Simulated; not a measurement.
# Angle-resolved view of the (111) face of rock-salt YSe (12-atom slab), part 3 of 4

Wanted: the bands by layer, the work function or ionisation potential, and valence spectra of the (111) face of rock-salt YSe (12-atom slab).

DFT, LDA, plane-wave PAW, default files, scalar-relativistic.

So far, work function, upper face (eV): step 2 (bands by layer) 5.28.

## (3) Core levels by total-energy differences

System of this step: YSe. The cell holds 48 atoms: 24 Se and 24 Y. Its edges and angles: a = 8.065 Å, b = 8.065 Å, c = 32.109 Å, α = 90.0°, β = 90.0°, γ = 60.0°. It derives from YSe. How the cell was made: stoichiometric; faces unlike. Regions: L1, 4 atoms (4 Se); L2, 4 atoms (4 Y); L3, 4 atoms (4 Se); mid, 8 atoms (4 Y and 4 Se); rest, 28 atoms (16 Y and 12 Se). Vacuum lies along c.

XPS shifts tell sites apart. Each chosen atom gets a core hole in a self-consistent pass of its own, in a cell repeated 2×2×1 to part the hole from its images.

Contents of input.yaml:

```yaml
crystal:
  lattice:
    - [8.0652599462, -1.0e-10, 0.0]
    - [4.0326299732, 6.9847200015, 0.0]
    - [0.0, 0.0, 32.1094572185]
  atoms:
    - { symbol: Se_h, position: [0.0, 0.0, 0.7726280576] }
    - { symbol: Se, position: [0.0, 0.5, 0.7726280576] }
    - { symbol: Se, position: [0.5, 0.0, 0.7726280576] }
    - { symbol: Se, position: [0.5, 0.5, 0.7726280576] }
    - { symbol: Y_h, position: [0.3333333333, 0.3333333333, 0.7296265486] }
    - { symbol: "Y", position: [0.3333333333, 0.8333333333, 0.7296265486] }
    - { symbol: "Y", position: [0.8333333333, 0.3333333333, 0.7296265486] }
    - { symbol: "Y", position: [0.8333333333, 0.8333333333, 0.7296265486] }
    - { symbol: Se_h, position: [0.1666666667, 0.1666666667, 0.6735812284] }
    - { symbol: Se, position: [0.1666666667, 0.6666666667, 0.6735812284] }
    - { symbol: Se, position: [0.6666666667, 0.1666666667, 0.6735812284] }
    - { symbol: Se, position: [0.6666666667, 0.6666666667, 0.6735812284] }
    - { symbol: "Y", position: [0.0, 0.0, 0.6214246039] }
    - { symbol: "Y", position: [0.0, 0.5, 0.6214246039] }
    - { symbol: "Y", position: [0.5, 0.0, 0.6214246039] }
    - { symbol: "Y", position: [0.5, 0.5, 0.6214246039] }
    - { symbol: Se, position: [0.3333333333, 0.3333333333, 0.5726601546] }
    - { symbol: Se, position: [0.3333333333, 0.8333333333, 0.5726601546] }
    - { symbol: Se, position: [0.8333333333, 0.3333333333, 0.5726601546] }
    - { symbol: Se, position: [0.8333333333, 0.8333333333, 0.5726601546] }
    - { symbol: Y_h, position: [0.1666666667, 0.1666666667, 0.5232520417] }
    - { symbol: "Y", position: [0.1666666667, 0.6666666667, 0.5232520417] }
    - { symbol: "Y", position: [0.6666666667, 0.1666666667, 0.5232520417] }
    - { symbol: "Y", position: [0.6666666667, 0.6666666667, 0.5232520417] }
    - { symbol: Se_h, position: [0.0, 0.0, 0.4726528446] }
    - { symbol: Se, position: [0.0, 0.5, 0.4726528446] }
    - { symbol: Se, position: [0.5, 0.0, 0.4726528446] }
    - { symbol: Se, position: [0.5, 0.5, 0.4726528446] }
    - { symbol: "Y", position: [0.3333333333, 0.3333333333, 0.423092084] }
    - { symbol: "Y", position: [0.3333333333, 0.8333333333, 0.423092084] }
    - { symbol: "Y", position: [0.8333333333, 0.3333333333, 0.423092084] }
    - { symbol: "Y", position: [0.8333333333, 0.8333333333, 0.423092084] }
    - { symbol: Se, position: [0.1666666667, 0.1666666667, 0.37182014] }
    - { symbol: Se, position: [0.1666666667, 0.6666666667, 0.37182014] }
    - { symbol: Se, position: [0.6666666667, 0.1666666667, 0.37182014] }
    - { symbol: Se, position: [0.6666666667, 0.6666666667, 0.37182014] }
    - { symbol: "Y", position: [0.0, 0.0, 0.320548196] }
    - { symbol: "Y", position: [0.0, 0.5, 0.320548196] }
    - { symbol: "Y", position: [0.5, 0.0, 0.320548196] }
    - { symbol: "Y", position: [0.5, 0.5, 0.320548196] }
    - { symbol: Se, position: [0.3333333333, 0.3333333333, 0.269276252] }
    - { symbol: Se, position: [0.3333333333, 0.8333333333, 0.269276252] }
    - { symbol: Se, position: [0.8333333333, 0.3333333333, 0.269276252] }
    - { symbol: Se, position: [0.8333333333, 0.8333333333, 0.269276252] }
    - { symbol: "Y", position: [0.1666666667, 0.1666666667, 0.218004308] }
    - { symbol: "Y", position: [0.1666666667, 0.6666666667, 0.218004308] }
    - { symbol: "Y", position: [0.6666666667, 0.1666666667, 0.218004308] }
    - { symbol: "Y", position: [0.6666666667, 0.6666666667, 0.218004308] }
kpoints:
  mp_grid: { grid: [3, 3, 1] }
scf:
  occupations: { method: fermi_dirac, width: 0.02 }
  n_extra_bands: 11
hamiltonian:
  xc: lda
  pseudopotentials: { kind: paw }
output:
  forces: true
  write_potential: true
  volumetric_format: []
  core_levels:
    shells: { Y_h: "3d", Se_h: "3d" }
    counted_from: fermi_level
    add_spin: false
efield:
  axis: 3
  dipole_correction: true
```

On the command line:

```
> dft run input.yaml --threads 8 --pin off --max-ram 20480MiB --backend cpu --events-out ev --progress --plain --runs-dir out
```

Numbers of over 12 decimals in the logs are rounded to 6 here.

What it wrote:

```text
[...]
Crystal: 48 atoms, lattice volume = 1808.841 Å³
Basis set: ecut = 420 eV, 35465 PW (Γ)
Bands: 335, of which v1, the nominal top of the filled ones, is band 324 counted from 1 (323 counted from 0)
Symmetry: 2 space group operations
[...]
k-points: 4 of 9 (time reversal used)
[...]
SCF iter   1: F=—  HF=-219174.520963 eV  |F-HF|=—  |Δ(HF+E_count)|=         —  Δρ=4.66e-3  dr2=4.55e0  ethr=1.77e-3  p=-0.543 e·Å  D=-5.43e-2 V/Å  ΔV_dip=1.74 eV  dr2_dipole=1.32e0  V_vac-E_F(+/−)=5.75/4.01 eV  ⟨swp⟩=8.0  Hψ=5571  notcnv=0
[...]
SCF iter  14: F=-219174.245053 eV  HF=-219174.245053 eV  |F-HF|=3.75e-8  |Δ(HF+E_count)|=   1.02e-8  Δρ=9.90e-7  dr2=6.48e-8  ethr=1.54e-11  p=-0.469 e·Å  D=-4.69e-2 V/Å  ΔV_dip=1.51 eV  dr2_dipole=5.76e-11  V_vac-E_F(+/−)=5.28/3.77 eV  ⟨swp⟩=10.2  Hψ=10238  notcnv=0
[...]
SCF 1 converged in 14 iterations: F = -219174.245053 eV  dr2 = 6.48e-8
[...]
── core hole 1/5: 3d of Se_h 0 ──
── 3d of Se_h 0: 53.864 eV over the cell without the hole, in 16 iterations ──
── core hole 2/5: 3d of Y_h 4 ──
── 3d of Y_h 4: 156.170 eV over the cell without the hole, in 17 iterations ──
── core hole 3/5: 3d of Se_h 8 ──
── 3d of Se_h 8: 55.229 eV over the cell without the hole, in 17 iterations ──
── core hole 4/5: 3d of Y_h 20 ──
── 3d of Y_h 20: 155.934 eV over the cell without the hole, in 17 iterations ──
── core hole 5/5: 3d of Se_h 24 ──
── 3d of Se_h 24: 55.548 eV over the cell without the hole, in 16 iterations ──
SCF converged after 14 iterations
Free energy (F): -219174.245053 eV
[...]
Internal energy: -219174.207142 eV  (E = F + TS)
E sigma→0 (E₀):  -219174.226098 eV
Entropy (-TS):   -0.037911 eV (-0.790 meV/atom)
Fermi energy:    6.041677 eV
Dipole field:    D = -0.046945 V/Å  (p = -0.469274 e·Å, saw-weighted, corrected)
Work function:   Φ+ = 5.2814 eV   Φ− = 3.7730 eV
[...]
--- Forces (eV/Å), atoms counted from 1 ---
  atom   1  Se_h    -0.00000295    -0.00000170     0.00625587
  atom   2  Se      -0.00008392     0.00005195     0.00627502
  atom   3  Se       0.00000303    -0.00009865     0.00627502
  atom   4  Se       0.00008409     0.00004855     0.00627764
  atom   5  Y_h      0.00000090     0.00000052     0.00891133
  atom   6  Y        0.00002334    -0.00001376     0.00895201
  atom   7  Y       -0.00000024     0.00002710     0.00895201
  atom   8  Y       -0.00002264    -0.00001307     0.00895274
  atom   9  Se_h    -0.00001991    -0.00001150    -0.01118119
  atom  10  Se      -0.00000022     0.00002442    -0.01118021
  atom  11  Se       0.00002104    -0.00001240    -0.01118021
  atom  12  Se       0.00000136     0.00000078    -0.01114907
  atom  13  Y       -0.00000094    -0.00000054     0.00373755
  atom  14  Y       -0.00000080     0.00000165     0.00372906
  atom  15  Y        0.00000102    -0.00000152     0.00372906
  atom  16  Y        0.00000085     0.00000049     0.00372635
  atom  17  Se       0.00000261     0.00000151    -0.00495446
  atom  18  Se      -0.00000010    -0.00000273    -0.00495411
  atom  19  Se      -0.00000241     0.00000128    -0.00495411
  atom  20  Se       0.00000025     0.00000015    -0.00495664
  atom  21  Y_h     -0.00000151    -0.00000087    -0.00801716
  atom  22  Y       -0.00000078     0.00000227    -0.00801822
  atom  23  Y        0.00000158    -0.00000181    -0.00801822
  atom  24  Y        0.00000087     0.00000050    -0.00802091
  atom  25  Se_h    -0.00000376    -0.00000217     0.00354962
  atom  26  Se       0.00000031     0.00000423     0.00355215
  atom  27  Se       0.00000382    -0.00000185     0.00355215
  atom  28  Se      -0.00000025    -0.00000015     0.00355427
  atom  29  Y        0.00000134     0.00000077    -0.03307528
  atom  30  Y        0.00000373    -0.00000375    -0.03307888
  atom  31  Y       -0.00000139     0.00000510    -0.03307888
  atom  32  Y       -0.00000378    -0.00000218    -0.03307516
  atom  33  Se      -0.00000090    -0.00000052     0.04945022
  atom  34  Se      -0.00000011     0.00000136     0.04945098
  atom  35  Se       0.00000113    -0.00000078     0.04945098
  atom  36  Se       0.00000032     0.00000019     0.04945269
  atom  37  Y       -0.00000022    -0.00000013    -0.47274768
  atom  38  Y       -0.00001678     0.00000998    -0.47275991
  atom  39  Y        0.00000026    -0.00001952    -0.47275991
  atom  40  Y        0.00001682     0.00000971    -0.47276012
  atom  41  Se       0.00000035     0.00000020    -0.10602601
  atom  42  Se       0.00002558    -0.00001492    -0.10606359
  atom  43  Se      -0.00000013     0.00002961    -0.10606359
  atom  44  Se      -0.00002533    -0.00001463    -0.10606406
  atom  45  Y        0.00000766     0.00000442     0.56388369
  atom  46  Y        0.00000011    -0.00000880     0.56388432
  atom  47  Y       -0.00000757     0.00000449     0.56388432
  atom  48  Y       -0.00000003    -0.00000002     0.56395201
  max |Σ_I F_I| component: 7.47e-4 eV/Å
--- Band table (eV) ---
  k-point 0: bands = [... 320 lower, 5.6021, 5.6021, 5.8140, 5.8140, 5.9119, 6.0549, 6.2564, 6.2564, ... 7 higher]
  k-point 1: bands = [... 320 lower, 5.6832, 5.7022, 5.8318, 6.0633, 6.0633, 6.1963, 6.2592, 6.2592, ... 7 higher]
  k-point 2: bands = [... 320 lower, 5.6832, 5.7022, 5.8318, 6.0633, 6.0633, 6.1963, 6.2592, 6.2592, ... 7 higher]
  k-point 3: bands = [... 320 lower, 5.6408, 5.9200, 5.9200, 5.9200, 6.0119, 6.2083, 6.2638, 6.2638, ... 7 higher]
--- Core levels from the Fermi level (as output.core_levels.counted_from types it; a hole's nearest image at 8.1 Å) ---
  the holes have no spin, as output.core_levels.add_spin types it
  atom         alike  shell      binding/eV   shift/eV difference/eV images/eV   SCF
  Se_h 0           1     3d          53.864     +0.000        53.864         –    16
  Y_h 4            1     3d         156.170     +0.000       156.170         –    17
  Se_h 8           1     3d          55.229     +1.366        55.229         –    17
  Y_h 20           1     3d         155.934     -0.237       155.934         –    17
  Se_h 24          1     3d          55.548     +1.685        55.548         –    16
  the dataset of Se_h with a 3d hole: scattering error 0.004 eV; free atom: scalar-relativistic, large and small components
  the two lines of Se_h's 3d: 3d3/2 +0.507 eV and 3d5/2 -0.338 eV off its levels, 2 : 3 in strength
  the dataset of Y_h with a 3d hole: scattering error 0.003 eV; free atom: scalar-relativistic, large and small components
  the two lines of Y_h's 3d: 3d3/2 +1.226 eV and 3d5/2 -0.817 eV off its levels, 2 : 3 in strength
```

The job ended after 8.4 min (8 threads of Arm Neoverse V2, shared host; peak memory 10 GiB).

This step gave:

| Property | Result |
| --- | --- |
| free energy | -219174.2451 eV |
| energy at zero smearing | -219174.2261 eV |
| smearing term TS | 0.03791 eV |
| symmetry operations | 2 |

Each level is the free energy with the hole less that without it. The electron goes to the Fermi level, so the difference is a binding energy from E_F. The hole's nearest image is 8.1 Å away, and the holes carry no spin, so absolute levels are rough.

```
atom   region  shell  level (eV)  shift (eV)     j lines (eV)  doubts
 Se1  layer 1     3d       53.86       -1.68    54.37 / 53.53       -
  Y5  layer 2     3d      156.17       +0.24  157.40 / 155.35       -
 Se9  layer 3     3d       55.23       -0.32    55.74 / 54.89       -
 Y21   middle     3d      155.93       +0.00  157.16 / 155.12       -
Se25   middle     3d       55.55       +0.00    56.05 / 55.21       -
```

Levels of p, d and f shells are means over their two j lines, weighted by degeneracy; the splitting comes from the atom's own solve. Shifts count from the last listed atom of each element.

The Se 3d lines of the listed atoms alone (other atoms of the cell aren't counted), as Gaussians 0.8 eV wide, no depth weighting. Intensity against Se 3d level; read off at these points:

Se 3d level (eV), intensity (%) and a bar:
```
    52.20          0 
    52.40          0 
    52.60          1 
    52.80          5 ##
    53.00         15 #####
    53.20         32 ##########
    53.40         48 ##############
    53.55         52 ################
    53.60         52 ################
    53.80         45 ##############
    54.00         39 ############
    54.20         44 #############
    54.40         56 #################
    54.60         72 ######################
    54.80         89 ###########################
    55.00         99 ##############################
    55.06        100 ##############################
    55.20         97 #############################
    55.40         86 ##########################
    55.60         77 #######################
    55.80         71 #####################
    56.00         62 ###################
    56.20         45 #############
    56.40         25 ########
    56.60         11 ###
    56.80          3 #
    57.00          1 
    57.20          0 
    57.40          0
```

The Y 3d lines of the listed atoms alone (other atoms of the cell aren't counted), as Gaussians 0.8 eV wide, no depth weighting. Intensity against Y 3d level; read off at these points:

Y 3d level (eV), intensity (%) and a bar:
```
   153.80          0 
   154.00          0 
   154.20          2 
   154.40          7 ##
   154.60         21 ######
   154.80         49 ###############
   155.00         81 ########################
   155.20        100 ##############################
   155.23        100 ##############################
   155.40         90 ###########################
   155.60         60 ##################
   155.80         29 #########
   156.00         11 ###
   156.20          3 #
   156.40          4 #
   156.60         11 ###
   156.80         28 ########
   157.00         50 ###############
   157.20         65 ####################
   157.28         67 ####################
   157.40         63 ###################
   157.60         45 #############
   157.80         24 #######
   158.00          9 ###
   158.20          2 #
   158.40          0 
   158.60          0 
   158.80          0
```

(Part 3 of 4 ends here.)

[Logs are printed without paths, hosts, clocks, repeated set-up lines and the standing remarks that a program may print on its own settings, such as how far it seeks lower states.]

[Hosts, paths, dates, database ids (printed as entryN), source tags and the programs' standing remarks are cut or masked in the printed files.]

[Maps of the electrostatic potential energy from the program leave out the sawtooth potential of an applied field or a dipole correction, so their vacuum need not be flat; work functions include it.]
